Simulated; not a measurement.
# What other settings do to the phonons of MgRh (Pm-3m), part 2 of 2

Aim: a phonon run on MgRh (Pm-3m) at the usual settings, then tests of other inputs against it.

DFT PBEsol, scalar-relativistic, plane waves, PAW.

So far, highest frequency on the path or at a solved wavevector (cm⁻¹): step 3 (the dispersion) 338; step 4 (q mesh 2×2×2, other threshold) 338.

### Step 5. Test: a typed displacement of 0.08 Å

The change under test: a typed displacement of 0.08 Å. A short step drowns in force noise and a long one picks up anharmonic terms. Against the base run the input also has finite displacements, to which this key belongs, in place of linear response, in a 2×2×2 supercell.

Input file input.yaml:

```yaml
crystal:
  lattice:
    - [3.0819621163, 0.0, 0.0]
    - [0.0, 3.0819621163, 0.0]
    - [0.0, 0.0, 3.0819621163]
  atoms:
    - { symbol: Mg, position: [0.0, 0.0, 0.0] }
    - { symbol: Rh, position: [0.5, 0.5, 0.5] }
kpoints:
  mp_grid: { grid: [12, 12, 12] }
hamiltonian:
  xc: pbesol
scf:
  occupations: { method: methfessel_paxton, width: 0.15 }
output:
  eigenvalues: true
phonons:
  method: fd
  supercell: [2, 2, 2]
  temperatures: { t_max: 1000, t_step: 50 }
  qpath:
    path:
      - [[0.0, 0.0, 0.0], [0.0, 0.5, 0.0], [0.5, 0.5, 0.0], [0.0, 0.0, 0.0], [0.5, 0.5, 0.5], [0.0, 0.5, 0.0]]
      - [[0.5, 0.5, 0.5], [0.5, 0.5, 0.0]]
    npoints: 10
  amplitude: 0.08
```

Started as:

```
dft run input.yaml --threads 4 --pin off --max-ram 7168MiB --backend cpu --events-out ev --progress --plain --runs-dir out
```

Numbers of over 12 decimals in the logs are rounded to 6 here.

The log of the run:

```text
Engine: dft, x86_64-unknown-linux-gnu
Pseudopotentials: kind: paw
Pseudopotential: Mg, paw, valence charge 10, recommended cutoff 420 eV (normal), Mg.paw
Pseudopotential: Rh, paw, valence charge 17, recommended cutoff 420 eV (normal), Rh.paw
Functional definition: PBEsol
  exchange = pbesol_x
  correlation = pbesol_c
Crystal: 16 atoms, lattice volume = 234.192 Å³
Basis set: ecut = 420 eV, 4625 PW (Γ), exchange–correlation on 90×90×90 points (8 copies of the dense FFT grid, shifted against one another)
Bands: 126, of which v1, the nominal top of the filled ones, is band 108 counted from 1 (107 counted from 0)
Symmetry: 384 space group operations
k-points: 20 of 216
Non-local potential: Mg, projectors of the file, l = 0: 3, l = 1: 2, l = 2: 1
Non-local potential: Rh, projectors of the file, l = 0: 3, l = 1: 2, l = 2: 2, l = 3: 1
PAW form: soft (Blöchl's): semilocal exchange-correlation on the pseudo side does not see the compensation charge
PAW frozen core: Mg, regenerated for the run's functional, and the local potential with it (the file was generated under x = pbe(κ = 0.804, μ = 0.219515), c = pbe(β = 0.066725))
PAW frozen core: Rh, regenerated for the run's functional, and the local potential with it (the file was generated under x = pbe(κ = 0.804, μ = 0.219515), c = pbe(β = 0.066725))
PAW one-centre angular grid: Mg, 110 points (default); XC on 64 Gauss nodes
PAW one-centre angular grid: Rh, 590 points (default); XC on 64 Gauss nodes
Initial density: handed on by an earlier stage of this run
Initial wavefunctions: those handed on with the density
Functional: x = pbesol(κ = 0.804, μ = 0.123457), c = pbesol(β = 0.046)
SCF iter   1: F=—  HF=-66012.504731 eV  |F-HF|=—  |Δ(HF+E_count)|=         —  Δρ=3.24e-7  dr2=9.47e-11  ethr=4.63e-12  ⟨swp⟩=3.0  Hψ=6449  notcnv=0
preconditioner: auto → Kerker (q_TF=auto, 2.692 Å⁻¹)  [metal: Δε(μ)=0.035 eV  Ē_g=5.915 eV  σ=0.150 eV  W_gap=0.20  n_scr=80 (ndim 8)  ℏωp=22.8 eV  f_vac=0.000  D(μ)=6.53/eV (n_scr^D=32)]
SCF iter   2: F=-66012.504731 eV  HF=-66012.504731 eV  |F-HF|=1.46e-11  |Δ(HF+E_count)|=  7.28e-11  S|Δr|=    0.00e0  Δρ=1.39e-7  dr2=2.26e-11  ethr=1.00e-12  ⟨swp⟩=3.0  Hψ=6387  notcnv=0
SCF 1 converged in 2 iterations: F = -66012.504731 eV  dr2 = 2.26e-11
[...]
phonons: the bands overlap, so this run is a metal and interpolates without the dipole-dipole term. If the crystal is really an insulator or semiconductor, its LO-TO splitting is missing
Symmetry: 6 space group operations
k-points: 32 of 216 (time reversal used)
[...]
SCF 2 converged in 10 iterations: F = -66012.480587 eV  dr2 = 3.99e-11
[...]
Symmetry: 4 space group operations
k-points: 52 of 216 (time reversal used)
[...]
```

The job ended after 68 s (4 threads of Intel Xeon Platinum 8488C (Sapphire Rapids), shared host; peak memory 1.7 GiB).

The run was cut off at the time limit after its SCF cycle had converged; no result of it is taken.

The program's message: “Warning: RAYON”

### Step 6. Test: Fermi-Dirac smearing 0.025 eV

The change under test: Fermi-Dirac smearing 0.025 eV. Smearing changes how the states near the Fermi level or the gap screen a displacement. Against the base run the input also has a 2×2×2 q mesh.

input.yaml, the sections that differ from step 5:

```yaml
scf:
  occupations: { method: fermi_dirac, width: 0.025 }
phonons:
  method: dfpt
  qmesh: [2, 2, 2]
  temperatures: { t_max: 1000, t_step: 50 }
  qpath:
    path:
      - [[0.0, 0.0, 0.0], [0.0, 0.5, 0.0], [0.5, 0.5, 0.0], [0.0, 0.0, 0.0], [0.5, 0.5, 0.5], [0.0, 0.5, 0.0]]
      - [[0.5, 0.5, 0.5], [0.5, 0.5, 0.0]]
    npoints: 10
# crystal, kpoints, hamiltonian, output: as in step 5
```

The log of the run:

```text
[...]
Crystal: 2 atoms, lattice volume = 29.274 Å³
Basis set: ecut = 420 eV, 587 PW (Γ), exchange–correlation on 48×48×48 points (8 copies of the dense FFT grid, shifted against one another)
Bands: 18, of which v1, the nominal top of the filled ones, is band 14 counted from 1 (13 counted from 0)
Symmetry: 48 space group operations
k-points: 84 of 1728
[...]
SCF iter   1: F=—  HF=-8251.566080 eV  |F-HF|=—  |Δ(HF+E_count)|=         —  Δρ=6.28e-3  dr2=8.90e-3  ethr=1.77e-3  ⟨swp⟩=5.4  Hψ=6847  notcnv=0
[...]
SCF iter   7: F=-8251.564752 eV  HF=-8251.564752 eV  |F-HF|=1.27e-11  |Δ(HF+E_count)|=  2.42e-10  Δρ=2.66e-7  dr2=7.56e-12  ethr=1.00e-12  ⟨swp⟩=4.8  Hψ=8021  notcnv=0
SCF 1 converged in 7 iterations: F = -8251.564752 eV  dr2 = 7.56e-12
[...]
SCF converged after 7 iterations
Free energy (F): -8251.564752 eV
[...]
Internal energy: -8251.563166 eV  (E = F + TS)
E sigma→0 (E₀):  -8251.563959 eV
Entropy (-TS):   -0.001586 eV (-0.793 meV/atom)
Fermi energy:    14.066068 eV
[...]
--- Band table (eV; the first three rows and the last of 84) ---
  k-point 0: bands = [... 10 lower, 11.0900, 13.8852, 13.8852, 13.8852, 22.4692, 22.4692, 22.4692, 25.6485]
  k-point 1: bands = [... 10 lower, 11.1491, 13.7999, 13.7999, 13.8947, 21.5866, 22.6532, 22.6532, 25.4772]
  k-point 2: bands = [... 10 lower, 11.3075, 13.5793, 13.5793, 13.9208, 19.9954, 23.1647, 23.1647, 25.0245]
  k-point 83: bands = [... 10 lower, 10.9059, 14.8371, 14.8371, 18.6791, 18.6791, 18.6791, 21.6754, 23.3689]
[...]
ASR residual: 2.610e-4 → 0.000e0 eV/Å²; symmetrization residual: 1.899e-6 eV/Å²
  ASR residual per site (eV/Å²): 2.42e-4 2.61e-4
  Γ frequencies (cm⁻¹): 0.00 0.00 0.00 286.63 286.63 286.63
--- Phonons (arbitrary-q DFPT): 4 irreducible q on the 2×2×2 mesh ---
[...]
interpolated dispersion: 62 rows × 6 modes
[...]
```

Run time: 49 s. Hardware: 4 threads; peak memory 0.8 GiB.

This step gave:

- sum-rule residual before enforcement: 2.61e-4 eV/Å²
- highest frequency on the path or at a solved wavevector: 340.6 cm⁻¹
- mean frequency: 206.6 cm⁻¹
- highest optical mode at the zone centre (no LO-TO term): 286.6 cm⁻¹
- lowest optical zone-centre mode: 286.6 cm⁻¹
- lowest mode on the q mesh (acoustic modes at Γ apart): 70.9 cm⁻¹
- edges of the widest gap between branches, on path and mesh: 150.1, 255 cm⁻¹

Frequencies (cm⁻¹) solved at each irreducible wavevector; negative means imaginary. Frequencies by wavevector, by row:

```tsv
q in reciprocal lattice units	star	mode 1	mode 2	mode 3	mode 4	mode 5	mode 6
0 0 0	1	0	0	0	286.6	286.6	286.6
0 0 -0.5	3	138	138	145.8	259.7	259.7	340.6
0 -0.5 -0.5	3	70.9	70.9	150.1	255	330.9	330.9
-0.5 -0.5 -0.5	1	136.9	136.9	136.9	321.2	321.2	321.2
```

Patterns of degenerate modes are one choice out of their space. The modes at Γ (shares of kinetic energy by element, %):

```tsv
mode	frequency (cm⁻¹)	symmetry	Mg %	Rh %
1	0.0	acoustic	19	81
2	0.0	acoustic	19	81
3	0.0	acoustic	19	81
4	286.6	T1u	81	19
5	286.6	T1u	81	19
6	286.6	T1u	81	19
```

With Fermi-Dirac smearing 0.025 eV the modes at Γ move by up to 0.2 cm⁻¹.

### Step 7. Test: a typed displacement of 0.01 Å

The change under test: a typed displacement of 0.01 Å. A short step drowns in force noise and a long one picks up anharmonic terms. Against the base run the input also has finite displacements, to which this key belongs, in place of linear response, in a 2×2×2 supercell.

input.yaml, the sections that differ from step 6:

```yaml
scf:
  occupations: { method: methfessel_paxton, width: 0.15 }
phonons:
  method: fd
  supercell: [2, 2, 2]
  temperatures: { t_max: 1000, t_step: 50 }
  qpath:
    path:
      - [[0.0, 0.0, 0.0], [0.0, 0.5, 0.0], [0.5, 0.5, 0.0], [0.0, 0.0, 0.0], [0.5, 0.5, 0.5], [0.0, 0.5, 0.0]]
      - [[0.5, 0.5, 0.5], [0.5, 0.5, 0.0]]
    npoints: 10
  amplitude: 0.01
# crystal, kpoints, hamiltonian, output: as in step 6
```

The log of the run:

```text
[...]
Crystal: 16 atoms, lattice volume = 234.192 Å³
Basis set: ecut = 420 eV, 4625 PW (Γ), exchange–correlation on 90×90×90 points (8 copies of the dense FFT grid, shifted against one another)
Bands: 126, of which v1, the nominal top of the filled ones, is band 108 counted from 1 (107 counted from 0)
Symmetry: 384 space group operations
k-points: 20 of 216
[...]
SCF iter   1: F=—  HF=-66012.504731 eV  |F-HF|=—  |Δ(HF+E_count)|=         —  Δρ=3.24e-7  dr2=9.47e-11  ethr=4.63e-12  ⟨swp⟩=3.0  Hψ=6449  notcnv=0
[...]
SCF iter   2: F=-66012.504731 eV  HF=-66012.504731 eV  |F-HF|=1.46e-11  |Δ(HF+E_count)|=  7.28e-11  S|Δr|=    0.00e0  Δρ=1.39e-7  dr2=2.26e-11  ethr=1.00e-12  ⟨swp⟩=3.0  Hψ=6387  notcnv=0
SCF 1 converged in 2 iterations: F = -66012.504731 eV  dr2 = 2.26e-11
[...]
Symmetry: 6 space group operations
k-points: 32 of 216 (time reversal used)
[...]
SCF iter   9: F=-66012.504356 eV  HF=-66012.504356 eV  |F-HF|=1.46e-11  |Δ(HF+E_count)|=  2.91e-11  S|Δr|=    0.00e0  Δρ=7.09e-8  dr2=8.19e-12  ethr=1.00e-12  ⟨swp⟩=4.0  Hψ=11627  notcnv=0
SCF 2 converged in 9 iterations: F = -66012.504356 eV  dr2 = 8.19e-12
[...]
Symmetry: 4 space group operations
k-points: 52 of 216 (time reversal used)
[...]
SCF iter   9: F=-66012.504366 eV  HF=-66012.504366 eV  |F-HF|=1.46e-11  |Δ(HF+E_count)|=  2.91e-11  S|Δr|=    0.00e0  Δρ=8.75e-8  dr2=1.30e-11  ethr=1.00e-12  ⟨swp⟩=4.0  Hψ=19993  notcnv=0
SCF 3 converged in 9 iterations: F = -66012.504366 eV  dr2 = 1.30e-11
[...]
SCF converged after 2 iterations
[...]
Free energy (F): -66012.504731 eV
[...]
Internal energy: -66012.526366 eV  (E = F + TS)
E sigma→0 (E₀):  -66012.510140 eV
Entropy (-TS):   0.021635 eV (1.352 meV/atom)
Fermi energy:    14.063096 eV
[...]
--- Band table (eV; the first three rows and the last of 20) ---
  k-point 0: bands = [... 104 lower, 14.7678, 14.7678, 14.7678, 14.7678, 14.7678, 14.7787, 14.7787, 14.7787, ... 14 higher]
  k-point 1: bands = [... 104 lower, 14.0241, 14.4938, 14.6344, 14.6344, 14.7828, 14.8368, 15.1411, 15.1411, ... 14 higher]
  k-point 2: bands = [... 104 lower, 13.9248, 13.9972, 14.2881, 14.2881, 14.7942, 14.8253, 15.6770, 15.6770, ... 14 higher]
  k-point 19: bands = [... 104 lower, 13.1209, 13.1209, 13.1209, 13.1209, 13.1209, 13.1209, 13.1209, 13.1209, ... 14 higher]
--- Phonons: 2 displaced members + reference (amplitude 0.01 Å, Σ member SCF iterations 18) ---
  symmetry images taken by strict's conditions (phonons.symmetry_images: auto; settled by no image being taken that strict refuses)
  ASR residual: 5.089e-4 → 0.000e0 eV/Å²; symmetrization residual: 1.633e-5 eV/Å²
  largest component of a force at the reference: 6.2e-28 eV/Å
  ASR residual per site (eV/Å²): 1.33e-4 5.09e-4
  Γ frequencies (cm⁻¹): 0.00 0.00 0.00 286.45 286.45 286.45
[...]
```

Run time: 65 s. Hardware: 4 threads; peak memory 1.7 GiB; 4.1 min of CPU time.

This step gave:

```yaml
atoms_in_the_supercell: 16
sum_rule_residual_before_enforcement: 5.09e-4 eV/Å²
highest_frequency_on_the_path_or_at_a_solved_wavevector: 337.7 cm⁻¹
mean_frequency: 206 cm⁻¹
highest_optical_mode_at_the_zone_centre_no_lo_to_term: 286.4 cm⁻¹
lowest_optical_zone_centre_mode: 286.4 cm⁻¹
```

Patterns of degenerate modes are one choice out of their space. Modes at Γ, with each element's share of the kinetic energy:

```tsv
mode	frequency (cm⁻¹)	symmetry	Mg %	Rh %
1	0.0	acoustic	19	81
2	0.0	acoustic	19	81
3	0.0	acoustic	19	81
4	286.4	T1u	81	19
5	286.4	T1u	81	19
6	286.4	T1u	81	19
```

With finite displacements and a typed displacement of 0.01 Å in place of linear response, the modes at Γ move by less than 0.1 cm⁻¹.

### Step 8. What came out

```json
{
  "highest optical mode at the zone centre (no LO-TO term), base": "286 cm⁻¹",
  "lowest optical zone-centre mode, base": "286 cm⁻¹",
  "highest optical mode at the zone centre (no LO-TO term), SCF threshold 0.001 eV": "286 cm⁻¹",
  "lowest optical zone-centre mode, SCF threshold 0.001 eV": "286 cm⁻¹",
  "highest optical mode at the zone centre (no LO-TO term), Fermi-Dirac smearing 0.025 eV": "287 cm⁻¹",
  "lowest optical zone-centre mode, Fermi-Dirac smearing 0.025 eV": "287 cm⁻¹",
  "highest optical mode at the zone centre (no LO-TO term), a typed displacement of 0.01 Å": "286 cm⁻¹",
  "lowest optical zone-centre mode, a typed displacement of 0.01 Å": "286 cm⁻¹"
}
```

With SCF threshold 0.001 eV the modes at Γ move by less than 0.1 cm⁻¹. The program converged the ground state far past the typed threshold, as a response run does, so the frequencies hardly move; the sum-rule residuals can still show it. With a typed displacement of 0.08 Å the run was stopped at its time limit after 68 s, which says nothing on the setting. With Fermi-Dirac smearing 0.025 eV the modes at Γ move by up to 0.2 cm⁻¹. With finite displacements and a typed displacement of 0.01 Å in place of linear response, the modes at Γ move by less than 0.1 cm⁻¹. With no gap, or one that is small against the smearing, the frequencies hang on the k mesh and the smearing, most of all near Kohn anomalies. The phonon runs are without spin polarisation, although the cell has an odd electron count. A phonon run warned that its eigensolver left some bands unconverged in a pass. These are harmonic frequencies at zero temperature: anharmonic shifts, linewidths and thermal expansion are left out.

[Logs are printed without paths, hosts, clocks, repeated set-up lines and the standing remarks that a program may print on its own settings, such as how far it seeks lower states.]

[Hosts, paths, dates, database ids (printed as entryN), source tags and the programs' standing remarks are cut or masked in the printed files.]
